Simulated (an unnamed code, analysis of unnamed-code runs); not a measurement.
## Hyperfine coupling of Mn2+ on a Ca site in CaF2 (HSE06 on PBE structures)

How near does this set-up come to the measured hyperfine coupling? Subject: Mn2+ on a Ca site in CaF2. Set-up: HSE06 on PBE structures, 24-site cell, PBE lattice, 420 eV, k: 2x2x2 shifted 0.5 0.5 0.5 then the zone centre alone. The model is a cell of 24 host atoms with 1 Ca taken out and 1 Mn put in. The isotropic coupling follows from the spin density at the nucleus, the nuclear g-factor and the total spin. Exact exchange opens the gap, stiffens bonds and lessens the self-interaction error, at many times the cost.

**The experiment.** 55Mn, isotropic, printed as —97.8 10^-4 cm^-1: -293.2 MHz, by EPR (“Electronic structure of transition-atom impurities in semiconductors: Substitutional 3d impurities in silicon”, 1983, A. Zunger and U. Lindefelt).

Program: the unnamed code. Level of theory: plane-wave PAW DFT, PBE; relaxation of all atoms of a defect supercell. Results are calculated unless marked as measured.

**1. The structure**

The cell holds 24 atoms: 7 Ca, 16 F and 1 Mn. Its edges and angles: a = 7.793 Å, b = 7.793 Å, c = 7.793 Å, α = 60.0°, β = 60.0°, γ = 60.0°. It derives from CaF2 (space group Fm-3m). Nearest the centre at fractional (0.500, 0.500, 0.500): Mn22 at 0.00 Å, F15 at 2.39 Å, F20 at 2.39 Å, F9 at 2.39 Å, F6 at 2.39 Å, F17 at 2.39 Å, F11 at 2.39 Å, F3 at 2.39 Å.

The host's primitive cell comes from a first run (plane-wave PAW DFT, PBE; relaxation of the host's cell and atoms): vectors of 3.896, 3.896 and 3.896 Å. That is 13.94 Å³ an atom, 2.7 % over the diffraction cell's volume. The supercell is built on it.

**2. Relaxation, charge 0**

Every later number rests on the structure around the defect, so the atoms are relaxed at the host's lattice first.

relax/input.yaml reads:

```yaml
relax:
  f_tol: 0.02
  max_steps: 80
  escape_saddle: false
crystal:
  lattice:
    - [0.0, 5.51043522, 5.51043522]
    - [5.51043522, 0.0, 5.51043522]
    - [5.51043522, 5.51043522, 0.0]
  atoms:
    - { symbol: Ca, position: [0.0, 0.0, 0.0] }
    - { symbol: F, position: [0.125, 0.125, 0.125] }
    - { symbol: F, position: [0.375, 0.375, 0.375] }
    - { symbol: Ca, position: [0.0, 0.0, 0.5] }
    - { symbol: F, position: [0.125, 0.125, 0.625] }
    - { symbol: F, position: [0.375, 0.375, 0.875] }
    - { symbol: Ca, position: [0.0, 0.5, 0.0] }
    - { symbol: F, position: [0.125, 0.625, 0.125] }
    - { symbol: F, position: [0.375, 0.875, 0.375] }
    - { symbol: Ca, position: [0.0, 0.5, 0.5] }
    - { symbol: F, position: [0.125, 0.625, 0.625] }
    - { symbol: F, position: [0.375, 0.875, 0.875] }
    - { symbol: Ca, position: [0.5, 0.0, 0.0] }
    - { symbol: F, position: [0.625, 0.125, 0.125] }
    - { symbol: F, position: [0.875, 0.375, 0.375] }
    - { symbol: Ca, position: [0.5, 0.0, 0.5] }
    - { symbol: F, position: [0.625, 0.125, 0.625] }
    - { symbol: F, position: [0.875, 0.375, 0.875] }
    - { symbol: Ca, position: [0.5, 0.5, 0.0] }
    - { symbol: F, position: [0.625, 0.625, 0.125] }
    - { symbol: F, position: [0.875, 0.875, 0.375] }
    - { symbol: Mn, position: [0.5, 0.5, 0.5], spin: 5.0 }
    - { symbol: F, position: [0.625, 0.625, 0.625] }
    - { symbol: F, position: [0.875, 0.875, 0.875] }
basis:
  ecutwfc: 420
  xc_grid: 2
hamiltonian:
  xc: pbe
kpoints:
  mp_grid: { grid: [2, 2, 2], shift: [0.5, 0.5, 0.5] }
magnetization:
  spin_polarized: true
  initial_magnetization: 5
  spin_locking: { lock_magnetization: hard }
scf:
  occupations: { method: fermi_dirac, width: 0.01 }
  max_iter: 120
output:
  forces: true
checkpoint:
  write: "../relax.run"
  compress: false
  write_wavefunctions: true
  write_every: 100000
```

Run with:

```sh
> dft run input.yaml --threads 2 --pin off --max-ram 3768MiB --backend cpu --events-out ev --progress --plain --runs-dir out
```

Numbers of over 12 decimals in the logs are rounded to 6 here.

Output:

```text
[... repeated set-up lines and file paths are left out, and long positions are rounded to six places ...]
Warning: crystal.symmetry: narrowed to the stabiliser of the k-point mesh — unitary ops 48 → 12; [...]
Engine: dft, aarch64-unknown-linux-gnu
Pseudopotentials: kind: paw
Pseudopotential: Ca, paw, valence charge 10, recommended cutoff 420 eV (normal), Ca.paw
Pseudopotential: F, paw, valence charge 7, recommended cutoff 420 eV (normal), F.paw
Pseudopotential: Mn, paw, valence charge 15, recommended cutoff 420 eV (normal), Mn.paw
Functional definition: PBE
  parameter kappa = 0.804
  parameter beta = 0.066725
  exchange = pbe_x(kappa = kappa, mu = beta*pi^2/3)
  correlation = pbe_c(beta = beta)
Crystal: 24 atoms, lattice volume = 334.648 Å³
Basis set: ecut = 420 eV, 6567 PW (Γ), exchange–correlation on 108×108×108 points (8 copies of the dense FFT grid, shifted against one another)
Bands: 125, of which v1, the nominal top of the filled ones, is band 99 counted from 1 (98 counted from 0)
Symmetry: 12 space group operations
k-points: 2 of 8
Non-local potential: Ca, projectors of the file, l = 0: 3, l = 1: 2, l = 2: 2
Non-local potential: F, projectors of the file, l = 0: 2, l = 1: 2, l = 2: 1
Non-local potential: Mn, projectors of the file, l = 0: 3, l = 1: 2, l = 2: 3, l = 3: 1
PAW form: soft (Blöchl's): semilocal exchange-correlation on the pseudo side does not see the compensation charge
PAW one-centre angular grid: Ca, 110 points (default); XC on 64 Gauss nodes
PAW one-centre angular grid: F, 110 points (default); XC on 64 Gauss nodes
PAW one-centre angular grid: Mn, 590 points (default); XC on 64 Gauss nodes
Initial density: superposition of atomic densities (chi_scale 0.1, normalization cell, long waves kept (reshape's long-wave potential 0.06 eV rms))
Starting moments: Σ|m| = 5 μB on 1 of 24 sites
Initial wavefunctions: pseudopotential atomic-orbital guess
Functional: x = pbe(κ = 0.804, μ = 0.219515), c = pbe(β = 0.066725)
SCF iter   1: F=—  HF=-29623.558852 eV  |F-HF|=—  |Δ(HF+E_count)|=         —  Δρ=1.05e-1 (↑9.12e-2 ↓1.05e-1)  dr2=1.22e2  dr2_m=4.27e-1  M=5.000 μB ∫|m|=5.000 μB  β_m=0.30  ethr=3.10e-3  ⟨swp⟩=9.5  Hψ=2531  notcnv=0
preconditioner: auto → Resta (q_TF=auto, 2.498 Å⁻¹)  ε∞=4.5  [insulator: Δε(μ)=0.434 eV  Ē_g=14.317 eV  σ=0.010 eV  W_gap=1.00  n_scr=88 (ndim 8)  ℏωp=26.9 eV  f_vac=0.000  D(μ)=0.00/eV (n_scr^D=0)  ε∞_Penn≈4.5]
spin=Collinear: Resta preconditioning applied to the charge; magnetization (m = ρ↑ − ρ↓) channel mixes plain (no charge-response kernel on spin).
SCF iter   2: F=—  HF=-29600.616384 eV  |F-HF|=—  |Δ(HF+E_count)|=    2.29e1  Δρ=2.96e-2 (↑2.96e-2 ↓2.53e-2)  dr2=1.44e1  dr2_m=1.04e-1  M=5.000 μB ∫|m|=5.014 μB  β_m=0.35  ethr=3.10e-3  ⟨swp⟩=4.2  Hψ=1093  notcnv=0  defer=82
SCF iter   3: F=—  HF=-29596.854214 eV  |F-HF|=—  |Δ(HF+E_count)|=    3.76e0  Δρ=1.59e-2 (↑1.59e-2 ↓1.45e-2)  dr2=4.90e0  dr2_m=2.77e-2  M=5.000 μB ∫|m|=5.016 μB  β_m=0.60  ethr=3.10e-3  ⟨swp⟩=3.2  Hψ=967  notcnv=0  defer=84
SCF iter   4: F=—  HF=-29595.201922 eV  |F-HF|=—  |Δ(HF+E_count)|=    1.65e0  Δρ=6.43e-3 (↑6.43e-3 ↓5.82e-3)  dr2=4.06e-1  dr2_m=3.17e-3  M=5.000 μB ∫|m|=5.023 μB  β_m=0.68  ethr=2.49e-3  ⟨swp⟩=4.8  Hψ=995  notcnv=0  defer=83
SCF iter   5: F=—  HF=-29595.229089 eV  |F-HF|=—  |Δ(HF+E_count)|=   2.72e-2  Δρ=3.17e-3 (↑2.97e-3 ↓3.17e-3)  dr2=1.11e-1  dr2_m=2.73e-3  M=5.000 μB ∫|m|=5.022 μB  β_m=0.69  ethr=2.06e-4  ⟨swp⟩=3.5  Hψ=974  notcnv=0  defer=83
SCF iter   6: F=—  HF=-29595.247328 eV  |F-HF|=—  |Δ(HF+E_count)|=         —  Δρ=9.21e-4 (↑8.24e-4 ↓9.21e-4)  dr2=1.11e-2  dr2_m=6.61e-4  M=5.000 μB ∫|m|=5.021 μB  β_m=0.69  ethr=5.63e-5  ⟨swp⟩=2.8  Hψ=745  notcnv=0  defer=83
Mixer restart at iter 6: flushing history
SCF iter   7: F=—  HF=-29595.257264 eV  |F-HF|=—  |Δ(HF+E_count)|=   9.94e-3  Δρ=5.85e-4 (↑5.85e-4 ↓4.80e-4)  dr2=3.74e-3  dr2_m=1.19e-4  M=5.000 μB ∫|m|=5.020 μB  β_m=0.84  ethr=5.65e-6  ⟨swp⟩=3.2  Hψ=801  notcnv=0  defer=83
SCF iter   8: F=—  HF=-29595.264748 eV  |F-HF|=—  |Δ(HF+E_count)|=   7.48e-3  Δρ=4.53e-4 (↑4.53e-4 ↓4.52e-4)  dr2=2.09e-3  dr2_m=3.06e-6  M=5.000 μB ∫|m|=5.020 μB  β_m=0.76  ethr=1.90e-6  ⟨swp⟩=2.8  Hψ=932  notcnv=0  defer=83
SCF iter   9: F=—  HF=-29595.266000 eV  |F-HF|=—  |Δ(HF+E_count)|=   1.25e-3  Δρ=8.99e-5 (↑6.86e-5 ↓8.99e-5)  dr2=1.02e-4  dr2_m=6.34e-6  M=5.000 μB ∫|m|=5.020 μB  β_m=0.88  ethr=1.06e-6  ⟨swp⟩=2.8  Hψ=871  notcnv=0  defer=83
SCF iter  10: F=—  HF=-29595.266262 eV  |F-HF|=—  |Δ(HF+E_count)|=   2.62e-4  Δρ=4.33e-5 (↑4.33e-5 ↓2.80e-5)  dr2=9.40e-6  dr2_m=3.93e-7  M=5.000 μB ∫|m|=5.020 μB  β_m=0.94  ethr=5.20e-8  ⟨swp⟩=2.0  Hψ=911  notcnv=0  defer=83
SCF iter  11: F=-29595.266264 eV  HF=-29595.266267 eV  |F-HF|=2.94e-6  |Δ(HF+E_count)|=   5.49e-6  Δρ=2.66e-5 (↑2.66e-5 ↓1.98e-5)  dr2=3.38e-6  dr2_m=2.54e-7  M=5.000 μB ∫|m|=5.020 μB  ethr=4.77e-9  ⟨swp⟩=1.8  Hψ=1476  notcnv=0
SCF 1 converged in 11 iterations: F = -29595.266264 eV  dr2 = 3.38e-6
  greatest PAW one-centre occupation: 1.004 electrons in one spin orbital (limit 2), on the Mn atom at site 21 (counted from 0), in its partial waves of l = 1
relax step   1: F+E_penalty+E_count = -29595.26626421 eV  Δ(F+E_penalty+E_count) = +0.000e0 eV  max|allowed force component| = 2.257e-1 eV/Å  Δτ_max = 0.0000 Å  (11 SCF iters, dr2 threshold 1.00e-5 eV, accepted)
[... the SCF cycles and remarks between the steps are left out from here to the last step ...]
relax step   2: F+E_penalty+E_count = -29595.34925349 eV  Δ(F+E_penalty+E_count) = -8.299e-2 eV  max|allowed force component| = 3.334e-2 eV/Å  Δτ_max = 0.0578 Å  (7 SCF iters, dr2 threshold 3.19e-6 eV, accepted)
SCF iter   1: F=—  HF=-29595.351894 eV  |F-HF|=—  |Δ(HF+E_count)|=         —  Δρ=4.19e-4 (↑3.99e-4 ↓4.19e-4)  dr2=8.15e-4  dr2_m=2.83e-6  M=5.000 μB ∫|m|=5.020 μB  β_m=0.65  ethr=4.07e-6  ⟨swp⟩=5.0  Hψ=1361  notcnv=0  defer=83
SCF iter   2: F=—  HF=-29595.351497 eV  |F-HF|=—  |Δ(HF+E_count)|=   3.97e-4  Δρ=1.51e-4 (↑1.43e-4 ↓1.51e-4)  dr2=8.67e-5  dr2_m=6.22e-7  M=5.000 μB ∫|m|=5.020 μB  β_m=0.61  ethr=4.13e-7  ⟨swp⟩=2.0  Hψ=752  notcnv=0  defer=83
SCF iter   3: F=—  HF=-29595.351496 eV  |F-HF|=—  |Δ(HF+E_count)|=   8.77e-7  Δρ=3.58e-5 (↑3.58e-5 ↓3.47e-5)  dr2=6.91e-6  dr2_m=3.04e-7  M=5.000 μB ∫|m|=5.020 μB  β_m=0.78  ethr=4.40e-8  ⟨swp⟩=2.2  Hψ=803  notcnv=0  defer=83
SCF iter   4: F=—  HF=-29595.351496 eV  |F-HF|=—  |Δ(HF+E_count)|=   6.21e-7  Δρ=1.91e-5 (↑1.65e-5 ↓1.91e-5)  dr2=2.77e-6  dr2_m=3.78e-8  M=5.000 μB ∫|m|=5.020 μB  β_m=0.69  ethr=3.51e-9  ⟨swp⟩=2.0  Hψ=788  notcnv=0  defer=83
SCF iter   5: F=—  HF=-29595.351496 eV  |F-HF|=—  |Δ(HF+E_count)|=   7.56e-7  Δρ=4.02e-6 (↑4.02e-6 ↓3.25e-6)  dr2=8.60e-8  dr2_m=4.89e-9  M=5.000 μB ∫|m|=5.020 μB  β_m=0.85  ethr=1.40e-9  ⟨swp⟩=2.0  Hψ=832  notcnv=0  defer=83
SCF iter   6: F=-29595.351496 eV  HF=-29595.351496 eV  |F-HF|=8.99e-10  |Δ(HF+E_count)|=   3.17e-8  Δρ=1.19e-6 (↑1.19e-6 ↓6.13e-7)  dr2=3.77e-9  dr2_m=1.45e-9  M=5.000 μB ∫|m|=5.020 μB  ethr=4.36e-11  ⟨swp⟩=1.0  Hψ=1410  notcnv=0
SCF 3 converged in 6 iterations: F = -29595.351496 eV  dr2 = 3.77e-9
relax step   3: F+E_penalty+E_count = -29595.35149563 eV  Δ(F+E_penalty+E_count) = -2.242e-3 eV  max|allowed force component| = 1.085e-2 eV/Å  Δτ_max = 0.0086 Å  (6 SCF iters, accepted)
NSCF: frozen V_eff on 2 k-points
the band table was solved once a step of the walk had ended and its energy, with any forces and stress, was formed, with the checks that follow a solve (2341 applications of the Hamiltonian). They found nothing against the state; [...]
SCF converged after 6 iterations
Stability checked in part: among states of this total moment the steps that led to this state did not find it unstable. No probe was made; neither looks for a lower state of another moment (fixed_total_moment; see scf.lower_state_search)
Magnetization: 5.0000 μB (101.0000 up, 96.0000 down)
Absolute magnetization: 5.0197 μB (∫|ρ↑−ρ↓|, with the PAW one-centre terms)
Spin contamination: 0.0041 ħ² per cell (⟨S²⟩ above its minimum at these occupations)
Per-site moments (μB) at R_I (Å): [(7.486095768158697e-5, 0.989748), (0.000278579, 0.982446), (0.021231, 0.962345), [... 21 left out ...]
Free energy (F): -29595.351496 eV
Harris-Foulkes:  -29595.351496 eV  (|F-HF|=8.99e-10)
Internal energy: -29595.351496 eV  (E = F + TS)
E sigma→0 (E₀):  -29595.351496 eV
Fermi energy:    7.092836 (↑ 7.598889, ↓ 5.961924) eV
--- Per-component energies (eV) ---
  E_band       = -1770.090322
  E_kinetic    = 5557.379723
  E_local      = -16421.455687  (includes V_loc(G=0)·N_el)
  E_nonlocal   = 1873.010460
  E_hartree    = 6016.917953
  E_xc         = -2359.453522
  E_vxc        = -2990.445419  (∫ρ·V_xc dr)
  E_paw        = -10526.655207  (= ΣΔE_a)
  E_vpaw       = -1822.450259  (= ΣTr[D̂ρ^β])
  E_aug_tail   = 0.032772  (compensation charges beyond the density's cutoff)
  E_ewald      = -13735.127987
  E_smearing   = -0.000000  (= −TS)
  E_closure    = -0.000000  (closes the sum)
  Σ components = -29595.351496   (vs F -29595.351496, Δ=0.00e0)
--- Forces (eV/Å), atoms counted from 1 ---
  atom   1  Ca     0.00000000     0.00000000     0.00000000
  atom   2  F     -0.01085331    -0.01085331    -0.01085331
  atom   3  F      0.00032510     0.00032510     0.00032510
  atom   4  Ca    -0.00000000     0.00000000     0.00000000
  atom   5  F      0.01084405     0.01084405    -0.01083646
  atom   6  F     -0.00031595    -0.00031595     0.00031314
  atom   7  Ca    -0.00000000    -0.00000000     0.00000000
  atom   8  F      0.01084405    -0.01083646     0.01084405
  atom   9  F     -0.00031595     0.00031314    -0.00031595
  atom  10  Ca     0.00000000    -0.00000000     0.00000000
  atom  11  F     -0.00031314     0.00031595     0.00031595
  atom  12  F      0.01083646    -0.01084405    -0.01084405
  atom  13  Ca     0.00000000     0.00000000    -0.00000000
  atom  14  F     -0.01083646     0.01084405     0.01084405
  atom  15  F      0.00031314    -0.00031595    -0.00031595
  atom  16  Ca     0.00000000     0.00000000     0.00000000
  atom  17  F      0.00031595    -0.00031314     0.00031595
  atom  18  F     -0.01084405     0.01083646    -0.01084405
  atom  19  Ca     0.00000000     0.00000000     0.00000000
  atom  20  F      0.00031595     0.00031595    -0.00031314
  atom  21  F     -0.01084405    -0.01084405     0.01083646
  atom  22  Mn     0.00000000    -0.00000000    -0.00000000
  atom  23  F     -0.00032510    -0.00032510    -0.00032510
  atom  24  F      0.01085331     0.01085331     0.01085331
  max |Σ_I F_I| component: 3.47e-18 eV/Å
--- Band table (eV) ---
  k-point 0 ↑: bands = ["-74.7140", "-43.4682", "-43.4682", "-43.4682", [... 117 left out ...] "12.8421", "12.8605", "13.2907", "13.2907"]
  k-point 1 ↑: bands = ["-74.7140", "-43.4682", "-43.4682", "-43.4682", [... 117 left out ...] "12.7223", "12.8585", "12.9771", "13.0338"]
  [... further k-points left out ...]
--- Relaxed structure (3 steps of the walk, 3 accepted, 0 SCFs on fresh bases) ---
  F+E_penalty+E_count = -29595.35149563 eV   max|allowed force component| = 1.085e-2 eV/Å
  atoms:
    - { symbol: Ca, position: [0, 0, 0] }
    - { symbol: F, position: [0.125697, 0.125697, 0.125697] }
    - { symbol: F, position: [0.377783, 0.377783, 0.377783] }
    - { symbol: Ca, position: [0, 0, 0.5] }
    - { symbol: F, position: [0.125697, 0.125697, 0.622908] }
    - { symbol: F, position: [0.377783, 0.377783, 0.866652] }
    - { symbol: Ca, position: [0.0, 0.5, 0.0] }
    - { symbol: F, position: [0.125697, 0.622908, 0.125697] }
    - { symbol: F, position: [0.377783, 0.866652, 0.377783] }
    - { symbol: Ca, position: [0.0, 0.5, 0.5] }
    - { symbol: F, position: [0.133348, 0.622217, 0.622217] }
    - { symbol: F, position: [0.377092, 0.874303, 0.874303] }
    - { symbol: Ca, position: [0.5, 0.0, 0.0] }
    - { symbol: F, position: [0.622908, 0.125697, 0.125697] }
    - { symbol: F, position: [0.866652, 0.377783, 0.377783] }
    - { symbol: Ca, position: [0.5, 0.0, 0.5] }
    - { symbol: F, position: [0.622217, 0.133348, 0.622217] }
    - { symbol: F, position: [0.874303, 0.377092, 0.874303] }
    - { symbol: Ca, position: [0.5, 0.5, 0.0] }
    - { symbol: F, position: [0.622217, 0.622217, 0.133348] }
    - { symbol: F, position: [0.874303, 0.874303, 0.377092] }
    - { symbol: Mn, position: [0.5, 0.5, 0.5] }
    - { symbol: F, position: [0.622217, 0.622217, 0.622217] }
    - { symbol: F, position: [0.874303, 0.874303, 0.874303] }
```

The job ended after 46 s (2 threads of Arm Neoverse N1, shared host; peak memory 0.8 GiB).

(Part 1 of 2 ends here.)

[Logs are printed without paths, hosts, clocks, repeated set-up lines and the standing remarks that a program may print on its own settings, such as how far it seeks lower states.]

[Hosts, paths, dates, database ids (printed as entryN), source tags and the programs' standing remarks are cut or masked in the printed files.]

[For some hosts the program warned that the k-mesh of the response run may be too coarse for force constants and the static dielectric constant; such warnings are not shown here.]
